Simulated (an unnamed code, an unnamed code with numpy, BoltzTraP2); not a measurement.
**How the level of theory moves the band edges of CdS (Greenockite)**

Aim: how much do the gap and the masses of CdS (Greenockite) depend on the level of theory, and what does each level cost?

Method: DFT LDA, scalar-relativistic, plane waves, PAW; PAW set soft_1, in the first sound run; inputs show where later runs differ, in the unnamed code.

The database entry behind the starting cell differs from later determinations by our own check (about 0.35 % long), so it need not match the best structure at ambient conditions.

### Step 1. The structure

The structure is hexagonal, space group P6_3mc (No. 186). Conventional cell: a = 4.150 Å, b = 4.150 Å, c = 6.737 Å, α = 90.00°, β = 90.00°, γ = 120.00°. Nearest to Cd lie 4 S at 2.53 to 2.54 Å. S has 4 Cd at 2.53 to 2.54 Å nearest. Farther neighbours and most contacts between anions are not listed.

Coordinates:

```cif
data_structure
_symmetry_space_group_name_H-M 'P 1'
_symmetry_Int_Tables_number 1
_cell_length_a 4.1500
_cell_length_b 4.1500
_cell_length_c 6.7370
_cell_angle_alpha 90.000
_cell_angle_beta 90.000
_cell_angle_gamma 120.000
_cell_volume 100.48
loop_
_atom_site_label
_atom_site_type_symbol
_atom_site_fract_x
_atom_site_fract_y
_atom_site_fract_z
_atom_site_occupancy
Cd1 Cd 0.33333 0.66667 0.00000 1
Cd2 Cd 0.66667 0.33333 0.50000 1
S3 S 0.33333 0.66667 0.37500 1
S4 S 0.66667 0.33333 0.87500 1
```

### Step 2. Run at the given cell

The cell keeps its given size, so that the results do not carry the functional's error in volume. The ions relax in it.

Contents of input.yaml:

```yaml
crystal:
  lattice:
    - [4.15, 0.0, 0.0]
    - [-2.075, 3.594005, 0.0]
    - [0.0, 0.0, 6.737]
  atoms:
    - { symbol: Cd, position: [0.333333, 0.666667, 0.0] }
    - { symbol: Cd, position: [0.666667, 0.333333, 0.5] }
    - { symbol: S, position: [0.333333, 0.666667, 0.375] }
    - { symbol: S, position: [0.666667, 0.333333, 0.875] }
kpoints:
  mp_grid: { grid: [9, 9, 4] }
hamiltonian:
  xc: lda
  pseudopotentials: { kind: paw, paw: { folder: soft_1 }, xc_functional: pbe }
scf:
  occupations: { method: gaussian, width: 0.02 }
output:
  forces: true
  stress: true
  eigenvalues: true
  populations: true
relax:
  adjacent_minimum: "off"
  f_tol: 0.001
  max_steps: 60
```

Started as:

```console
> dft run input.yaml --threads 4 --pin off --max-ram 9216MiB --backend cpu --events-out ev --progress --plain --runs-dir out
```

Numbers of over 12 decimals in the logs are rounded to 6 here.

The program printed:

```text
[...]
atoms:
    - { symbol: Cd, position: [0.333333, 0.666667, -0.00100997] }
    - { symbol: Cd, position: [0.666667, 0.333333, 0.498990] }
    - { symbol: S, position: [0.333333, 0.666667, 0.376010] }
    - { symbol: S, position: [0.666667, 0.333333, 0.876010] }
--- Löwdin populations: 4 sites ---
  site symbol       q [e]
     0     Cd     18.7614
     1     Cd     18.7614
     2      S      7.0307
     3      S      7.0307
  spilling = 0.007996 (of n_electrons = 52.000000)
[key lines of the parts left out:]
SCF converged after 3 iterations
Free energy (F): -17977.356345 eV
Fermi energy:    6.902863 eV
P = ⅓ Tr σ = -3.1119 GPa (-31.119 kbar)
```

Run time: 29 s. Hardware: 4 threads of Arm Neoverse N1, shared host; peak memory 0.41 GiB; 62 s of CPU time.

The steps of the relaxation:

| step | energy less that of the first step (eV) | largest force component (eV/Å) |
| --- | --- | --- |
| 1 | 0.0000 | 0.0617 |
| 2 | -0.0007 | 0.0272 |
| 3 | -0.0008 | 0.0006 |
| 4 | -0.0008 | 0.0006 |

Forces are held to the 12 operations that the run works with; a distortion that breaks them can't arise in this run.

The relaxed structure:

```cif
data_structure
_symmetry_space_group_name_H-M 'P 1'
_symmetry_Int_Tables_number 1
_cell_length_a 4.1500
_cell_length_b 4.1500
_cell_length_c 6.7370
_cell_angle_alpha 90.000
_cell_angle_beta 90.000
_cell_angle_gamma 120.000
_cell_volume 100.48
loop_
_atom_site_label
_atom_site_type_symbol
_atom_site_fract_x
_atom_site_fract_y
_atom_site_fract_z
_atom_site_occupancy
Cd1 Cd 0.33333 0.66667 0.99899 1
Cd2 Cd 0.66667 0.33333 0.49899 1
S3 S 0.33333 0.66667 0.37601 1
S4 S 0.66667 0.33333 0.87601 1
```

Numbers from this step:

| Quantity | Value |
| --- | --- |
| free energy | -17977.3563 eV |
| pressure | -3.112 GPa |
| energy per atom | -4494.3391 eV |
| volume per atom | 25.12 Å³/atom |
| VBM k | 0, 0, 0 |
| CBM k | 0, 0, 0 |
| gap on the ground-state mesh | 0.9159 eV |
| direct gap on the ground-state mesh | 0.9159 eV |

The relaxation ends 0.2 meV an atom lower, with a largest force component of 6.2e-4 eV/Å.

### Step 3. Effective masses

The curvature is taken from levels at small steps around each extremum, in 13 directions and at two step lengths.

Contents of input.yaml:

```yaml
crystal:
  lattice:
    - [4.1499997542, 0.0, 0.0]
    - [-2.0749998771, 3.5940052129, 0.0]
    - [0.0, 0.0, 6.737]
  atoms:
    - { symbol: Cd, position: [0.3333333333, 0.6666666667, -0.0010099731] }
    - { symbol: Cd, position: [0.6666666667, 0.3333333333, 0.4989900269] }
    - { symbol: S, position: [0.3333333333, 0.6666666667, 0.3760099731] }
    - { symbol: S, position: [0.6666666667, 0.3333333333, 0.8760099731] }
kpoints:
  mp_grid: { grid: [9, 9, 4] }
hamiltonian:
  xc: lda
  pseudopotentials: { kind: paw, paw: { folder: soft_1 }, xc_functional: pbe }
scf:
  occupations: { method: gaussian, width: 0.01 }
  n_extra_bands: 10
output:
  eigenvalues: true
  eigenstates:
    kpoints:
      - [0.0, 0.0, 0.0]
      - [0.005283944, -0.002641972, 0.0]
      - [0.0, 0.00457603, 0.0]
      - [0.0, 0.0, 0.008577815]
      - [0.003736312, 0.001367585, 0.0]
      - [0.003736312, -0.005103898, 0.0]
      - [0.003736312, -0.001868156, 0.006065431]
      - [0.003736312, -0.001868156, -0.006065431]
      [... 98 more points cut here ...]
checkpoint:
  read: start.run
  write: ck
  compress: false
  write_wavefunctions: false
  write_every: 100000
```

The program printed:

```text
[...]
Crystal: 4 atoms, lattice volume = 100.483 Å³
Basis set: ecut = 420 eV, 1973 PW (Γ)
Bands: 36, of which v1, the nominal top of the filled ones, is band 26 counted from 1 (25 counted from 0)
Symmetry: 12 space group operations
[...]
k-points: 36 of 324 (time reversal used)
[...]
--- Band table (eV; the first three rows and the last of 36) ---
  k-point 0: bands = [... 22 lower, 5.6828, 6.4051, 6.4448, 6.4448, 7.3607, 8.9669, 12.7126, 12.7126, ... 6 higher]
  k-point 1: bands = [... 22 lower, 5.7878, 5.7878, 6.3259, 6.3259, 8.3035, 9.0440, 12.5328, 12.7855, ... 6 higher]
  k-point 2: bands = [... 22 lower, 6.0500, 6.0500, 6.0500, 6.0500, 9.0419, 9.0419, 12.3867, 12.3867, ... 6 higher]
  k-point 35: bands = [... 22 lower, 3.9879, 3.9879, 5.3320, 5.3320, 10.6238, 10.6238, 12.3313, 12.3313, ... 6 higher]
[key lines of the parts left out:]
SCF converged after 3 iterations
Free energy (F): -17977.356345 eV
Fermi energy:    6.902747 eV
```

The job ended after 23 s (4 threads; peak memory 0.46 GiB).

This step gave:

```
gap                             : 0.9159 eV
least direct gap at the extrema : 0.9159 eV
```

Principal masses from central differences at 0.008 and 0.03 1/Å; none where several bands meet, where no mass tensor could be fitted or where the gap at the point is too small for a parabola. Band extrema:

| band | point | k1 | k2 | k3 | valleys in the zone | degeneracy | E - E_VBM (eV) | direct gap there (eV) | m1 (m_e) | m2 (m_e) | m3 (m_e) | DOS mass of one valley (m_e) | conductivity mass (m_e) | non-parabolicity (1/eV) |
| --- | --- | --- | --- | --- | --- | --- | --- | --- | --- | --- | --- | --- | --- | --- |
| conduction | Γ | 0 | 0 | 0 | 1 | 1 | 0.9159 | 0.9159 | 0.0986 | 0.104 | 0.104 | 0.102 | 0.102 | 1.1 |
| valence | Γ | 0 | 0 | 0 | 1 | 2 | 0 | 0.9159 | - | - | - | - | - | - |

The refined gap is 0.916 eV, within a few meV of the value on the ground-state mesh.

### Step 4. Self-consistent run, r2SCAN

The same cell under r2SCAN, with the cutoff that its files recommend.

This step: DFT r2SCAN, scalar-relativistic, plane waves, PAW; PAW set soft_1 (unnamed code).

input.yaml, the sections that differ from step 3:

```yaml
hamiltonian:
  xc: r2scan
  pseudopotentials: { kind: paw, paw: { folder: soft_1 } }
scf:
  occupations: { method: gaussian, width: 0.01 }
output:
  forces: true
  stress: true
  eigenvalues: true
  populations: true
# crystal, kpoints: as in step 3
# checkpoint: removed
```

The program printed:

```text
[...]
Crystal: 4 atoms, lattice volume = 100.483 Å³
Basis set: ecut = 500 eV, 2539 PW (Γ), exchange–correlation on 128×128×200 points (64 copies of the dense FFT grid, shifted against one another)
Bands: 32, of which v1, the nominal top of the filled ones, is band 26 counted from 1 (25 counted from 0)
[... 1 set-up line as in the run before ...]
[...]
k-point 2: bands = [... 22 lower, 6.0731, 6.0731, 6.0731, 6.0731, 9.7542, 9.7542, 13.0780, 13.0780, ... 2 higher]
  k-point 35: bands = [... 22 lower, 4.0212, 4.0212, 5.3501, 5.3501, 11.3408, 11.3408, 12.8797, 12.8797, ... 2 higher]
--- Löwdin populations: 4 sites ---
  site symbol       q [e]
     0     Cd     18.6988
     1     Cd     18.6988
     2      S      7.1172
     3      S      7.1172
  spilling = 0.007077 (of n_electrons = 52.000000)
[key lines of the parts left out:]
SCF converged after 8 iterations
Free energy (F): -18351.348325 eV
Fermi energy:    7.293017 eV
P = ⅓ Tr σ = 0.7199 GPa (7.199 kbar)
```

The job ended after 16 s (4 threads; peak memory 0.58 GiB).

Numbers from this step:

| Item | Value |
| --- | --- |
| free energy | -18351.3483 eV |
| pressure | 0.7199 GPa |
| energy per atom | -4587.8371 eV |
| gap on the ground-state mesh | 1.657 eV |
| direct gap on the ground-state mesh | 1.657 eV |

At this level the gap is 1.66 eV on the k-mesh of the self-consistent run, which can miss the band edges.

### Step 5. Curvature at the band edges, r2SCAN

input.yaml, the sections that differ from step 4:

```yaml
scf:
  occupations: { method: gaussian, width: 0.01 }
  n_extra_bands: 10
output:
  eigenvalues: true
  eigenstates:
    kpoints:
      - [0.0, 0.0, 0.0]
      - [0.005283944, -0.002641972, 0.0]
      - [0.0, 0.00457603, 0.0]
      - [0.0, 0.0, 0.008577815]
      - [0.003736312, 0.001367585, 0.0]
      - [0.003736312, -0.005103898, 0.0]
      - [0.003736312, -0.001868156, 0.006065431]
      - [0.003736312, -0.001868156, -0.006065431]
      [... 98 more points cut here ...]
checkpoint:
  read: start.run
  write: ck
  compress: false
  write_wavefunctions: false
  write_every: 100000
# crystal, kpoints, hamiltonian: as in step 4
```

The program printed:

```text
[...]
Crystal: 4 atoms, lattice volume = 100.483 Å³
Basis set: ecut = 500 eV, 2539 PW (Γ), exchange–correlation on 128×128×200 points (64 copies of the dense FFT grid, shifted against one another)
Bands: 36, of which v1, the nominal top of the filled ones, is band 26 counted from 1 (25 counted from 0)
[... 1 set-up line as in the run before ...]
[...]
k-points: 36 of 324 (time reversal used)
[...]
--- Band table (eV; the first three rows and the last of 36) ---
  k-point 0: bands = [... 22 lower, 5.7057, 6.4260, 6.4643, 6.4643, 8.1217, 9.6981, 13.4342, 13.4342, ... 6 higher]
  k-point 1: bands = [... 22 lower, 5.8111, 5.8111, 6.3470, 6.3470, 8.9600, 9.7768, 13.2548, 13.4945, ... 6 higher]
  k-point 2: bands = [... 22 lower, 6.0731, 6.0731, 6.0731, 6.0731, 9.7542, 9.7542, 13.0780, 13.0780, ... 6 higher]
  k-point 35: bands = [... 22 lower, 4.0212, 4.0212, 5.3501, 5.3501, 11.3408, 11.3408, 12.8797, 12.8797, ... 6 higher]
[key lines of the parts left out:]
SCF converged after 3 iterations
Free energy (F): -18351.348325 eV
Fermi energy:    7.293016 eV
```

The job ended after 37 s (4 threads; peak memory 0.65 GiB; 2.4 min of CPU time).

This step gave:

```yaml
gap: 1.657 eV
least_direct_gap_at_the_extrema: 1.657 eV
```

Principal masses from central differences at 0.008 and 0.03 1/Å; none where several bands meet, where no mass tensor could be fitted or where the gap at the point is too small for a parabola. Band extrema:

| band | point | k1 | k2 | k3 | valleys in the zone | degeneracy | E - E_VBM (eV) | direct gap there (eV) | m1 (m_e) | m2 (m_e) | m3 (m_e) | DOS mass of one valley (m_e) | conductivity mass (m_e) | non-parabolicity (1/eV) |
| --- | --- | --- | --- | --- | --- | --- | --- | --- | --- | --- | --- | --- | --- | --- |
| conduction | Γ | 0 | 0 | 0 | 1 | 1 | 1.657 | 1.657 | 0.15 | 0.161 | 0.161 | 0.157 | 0.157 | - |
| valence | Γ | 0 | 0 | 0 | 1 | 2 | 0 | 1.657 | - | - | - | - | - | - |

The gap goes from 0.92 eV at the first level to 1.66 eV.

### Step 6. Ground state, LDA with spin–orbit coupling

This step: DFT LDA, spin-orbit coupling, plane waves, PAW; PAW set soft_1 (unnamed code).

input.yaml, the sections that differ from step 5:

```yaml
hamiltonian:
  xc: lda
  pseudopotentials: { kind: paw_fr, paw: { folder: soft_1 }, xc_functional: pbe }
scf:
  occupations: { method: gaussian, width: 0.01 }
output:
  forces: true
  stress: true
  eigenvalues: true
  populations: true
  write_density: true
  write_potential: true
  elf: true
  volumetric_format: npy
magnetization:
  noncollinear: true
  spin_orbit: true
# crystal, kpoints: as in step 5
# checkpoint: removed
```

The program printed:

```text
[...]
non-collinear run that drives no moment, with spin-orbit: no starting moment large enough to seed its density (crystal.atoms[].spin), no starting occupations that ask for one, no magnetisation constraint and no magnetic field, so the semilocal B_xc is pinned to zero
Crystal: 4 atoms, lattice volume = 100.483 Å³
Basis set: ecut = 420 eV, 1973 PW (Γ)
[...]
k-point 2: bands = [... 48 lower, 6.0708, 6.0708, 6.0708, 6.0708, 9.0406, 9.0406, 9.0406, 9.0406, ... 8 higher]
  k-point 35: bands = [... 48 lower, 5.3253, 5.3253, 5.3365, 5.3365, 10.5988, 10.5988, 10.6453, 10.6453, ... 8 higher]
--- Löwdin populations: 4 sites ---
  site symbol       q [e]
     0     Cd     18.7609
     1     Cd     18.7609
     2      S      7.0300
     3      S      7.0300
  spilling = 0.008042 (of n_electrons = 52.000000)
[key lines of the parts left out:]
SCF converged after 8 iterations
Magnetization: |M| = 0.0000 μB,  M = (+0.0000, +0.0000, +0.0000) μB
Free energy (F): -17982.573131 eV
Fermi energy:    6.911723 eV
P = ⅓ Tr σ = -3.1710 GPa (-31.710 kbar)
```

The job ended after 34 s (4 threads; peak memory 0.87 GiB).

This step gave:

```
free energy                         : -17982.5731 eV
pressure                            : -3.171 GPa
energy per atom                     : -4495.6433 eV
gap on the ground-state mesh        : 0.9009 eV
direct gap on the ground-state mesh : 0.9009 eV
```

For the gap on the ground-state mesh, step 3 gave 0.916 eV; this run, with LDA spin-orbit and other band count, gives 0.901 eV.

### Step 7. Curvature at the band edges, LDA with spin–orbit coupling

input.yaml, the sections that differ from step 6:

```yaml
scf:
  occupations: { method: gaussian, width: 0.01 }
  n_extra_bands: 20
output:
  eigenvalues: true
  eigenstates:
    kpoints:
      - [0.0, 0.0, 0.0]
      - [0.005283944, -0.002641972, 0.0]
      - [0.0, 0.00457603, 0.0]
      - [0.0, 0.0, 0.008577815]
      - [0.003736312, 0.001367585, 0.0]
      - [0.003736312, -0.005103898, 0.0]
      - [0.003736312, -0.001868156, 0.006065431]
      - [0.003736312, -0.001868156, -0.006065431]
      [... 98 more points cut here ...]
checkpoint:
  read: start.run
  write: ck
  compress: false
  write_wavefunctions: false
  write_every: 100000
# crystal, kpoints, hamiltonian, magnetization: as in step 6
```

The program printed:

```text
[...]
Crystal: 4 atoms, lattice volume = 100.483 Å³
Basis set: ecut = 420 eV, 1973 PW (Γ)
Bands: 72, of which v1, the nominal top of the filled ones, is band 52 counted from 1 (51 counted from 0)
Symmetry: 12 space group operations + 12 with time reversal
[...]
k-points: 36 of 324 (time reversal used)
Projection manifold: j_resolved (fully-relativistic pseudo-atomic orbitals)
[...]
k-point 0: bands = [... 48 lower, 6.4463, 6.4463, 6.4612, 6.4612, 7.3622, 7.3622, 8.9667, 8.9667, ... 16 higher]
  k-point 1: bands = [... 48 lower, 6.3096, 6.3096, 6.3442, 6.3442, 8.3039, 8.3039, 9.0432, 9.0432, ... 16 higher]
  k-point 2: bands = [... 48 lower, 6.0708, 6.0708, 6.0708, 6.0708, 9.0406, 9.0406, 9.0406, 9.0406, ... 16 higher]
  k-point 35: bands = [... 48 lower, 5.3253, 5.3253, 5.3365, 5.3365, 10.5988, 10.5988, 10.6453, 10.6453, ... 16 higher]
[key lines of the parts left out:]
SCF converged after 3 iterations
Magnetization: |M| = 0.0000 μB,  M = (+0.0000, +0.0000, +0.0000) μB
Free energy (F): -17982.573131 eV
Fermi energy:    6.911705 eV
```

Elapsed: 1.9 min, on 4 threads; peak memory 1.1 GiB.

Numbers from this step:

* gap: 0.9009 eV
* valence splittings: 0.0149, 0.0703 eV below the top, at the valence-band maximum
* least direct gap at the extrema: 0.9009 eV

Principal masses from central differences at 0.008 and 0.03 1/Å; none where several bands meet, where no mass tensor could be fitted or where the gap at the point is too small for a parabola; none for the valence maximum, since another band lies close below it and the curvature changes within a few kT or between the two step lengths. Band extrema:

| band | point | k1 | k2 | k3 | valleys in the zone | degeneracy | E - E_VBM (eV) | direct gap there (eV) | m1 (m_e) | m2 (m_e) | m3 (m_e) | DOS mass of one valley (m_e) | conductivity mass (m_e) | non-parabolicity (1/eV) |
| --- | --- | --- | --- | --- | --- | --- | --- | --- | --- | --- | --- | --- | --- | --- |
| conduction | Γ | 0 | 0 | 0 | 1 | 2 | 0.9009 | 0.9009 | 0.0987 | 0.104 | 0.104 | 0.102 | 0.102 | 1.1 |
| valence | Γ | 0 | 0 | 0 | 1 | 2 | 0 | 0.9009 | - | - | - | - | - | - |

The gap goes from 0.92 eV at the first level to 0.90 eV, with spin–orbit coupling as the only change.

### Step 8. The levels side by side

This step: a comparison of the levels above (unnamed code with numpy post-processing).

Conductivity masses. Electrons: from the curvature at the edge. Holes: thermal values at 300 K, over all valleys and branches. CPU times add up the ground-state, band and mass runs of each level on shared hosts; where the first level's ground state is a relaxation, they do not compare like with like.

| level | gap (eV) | VBM | CBM | electron conductivity mass (mₑ) | hole conductivity mass (mₑ) | CPU (s) |
| --- | --- | --- | --- | --- | --- | --- |
| LDA, PAW | 0.916 | Γ | Γ | 0.102 | 1.25 | 275 |
| r2SCAN, PAW | 1.657 | Γ | Γ | 0.157 | 1.26 | 449 |
| LDA, spin-orbit coupling, PAW | 0.901 | Γ | Γ | 0.102 | 1.27 | 1432 |

### Step 9. Outcome

```
LDA, PAW                      : gap 0.92 eV, Γ to Γ, electron conductivity mass 0.102 mₑ
r2SCAN, PAW                   : gap 1.66 eV, Γ to Γ, electron conductivity mass 0.157 mₑ
LDA, spin-orbit coupling, PAW : gap 0.90 eV, Γ to Γ, electron conductivity mass 0.102 mₑ
```

The electron mass follows the gap, from 0.10 to 0.16 mₑ, so it needs a level that gets the gap right. At the common cell the levels leave pressures from -3.2 to 0.7 GPa; each relaxed on its own would give another gap. Spin–orbit coupling changes the gap by -0.02 eV. The widest gap comes from a level without spin–orbit coupling, which acts on the edges that have heavy-atom p or d character. Every level here is semilocal, and such functionals tend to give gaps that are too small, so their spread is no measure of the error. All levels share one cell, so the differences come from the level of theory, with the cutoffs and files that go with it.

[Launcher and loader lines and one remark on files are left out of these logs.]

[Logs are printed without paths, hosts, clocks, repeated set-up lines and the standing remarks that a program may print on its own settings, such as how far it seeks lower states.]

[Hosts, paths, dates, database ids (printed as entryN), source tags and the programs' standing remarks are cut or masked in the printed files.]
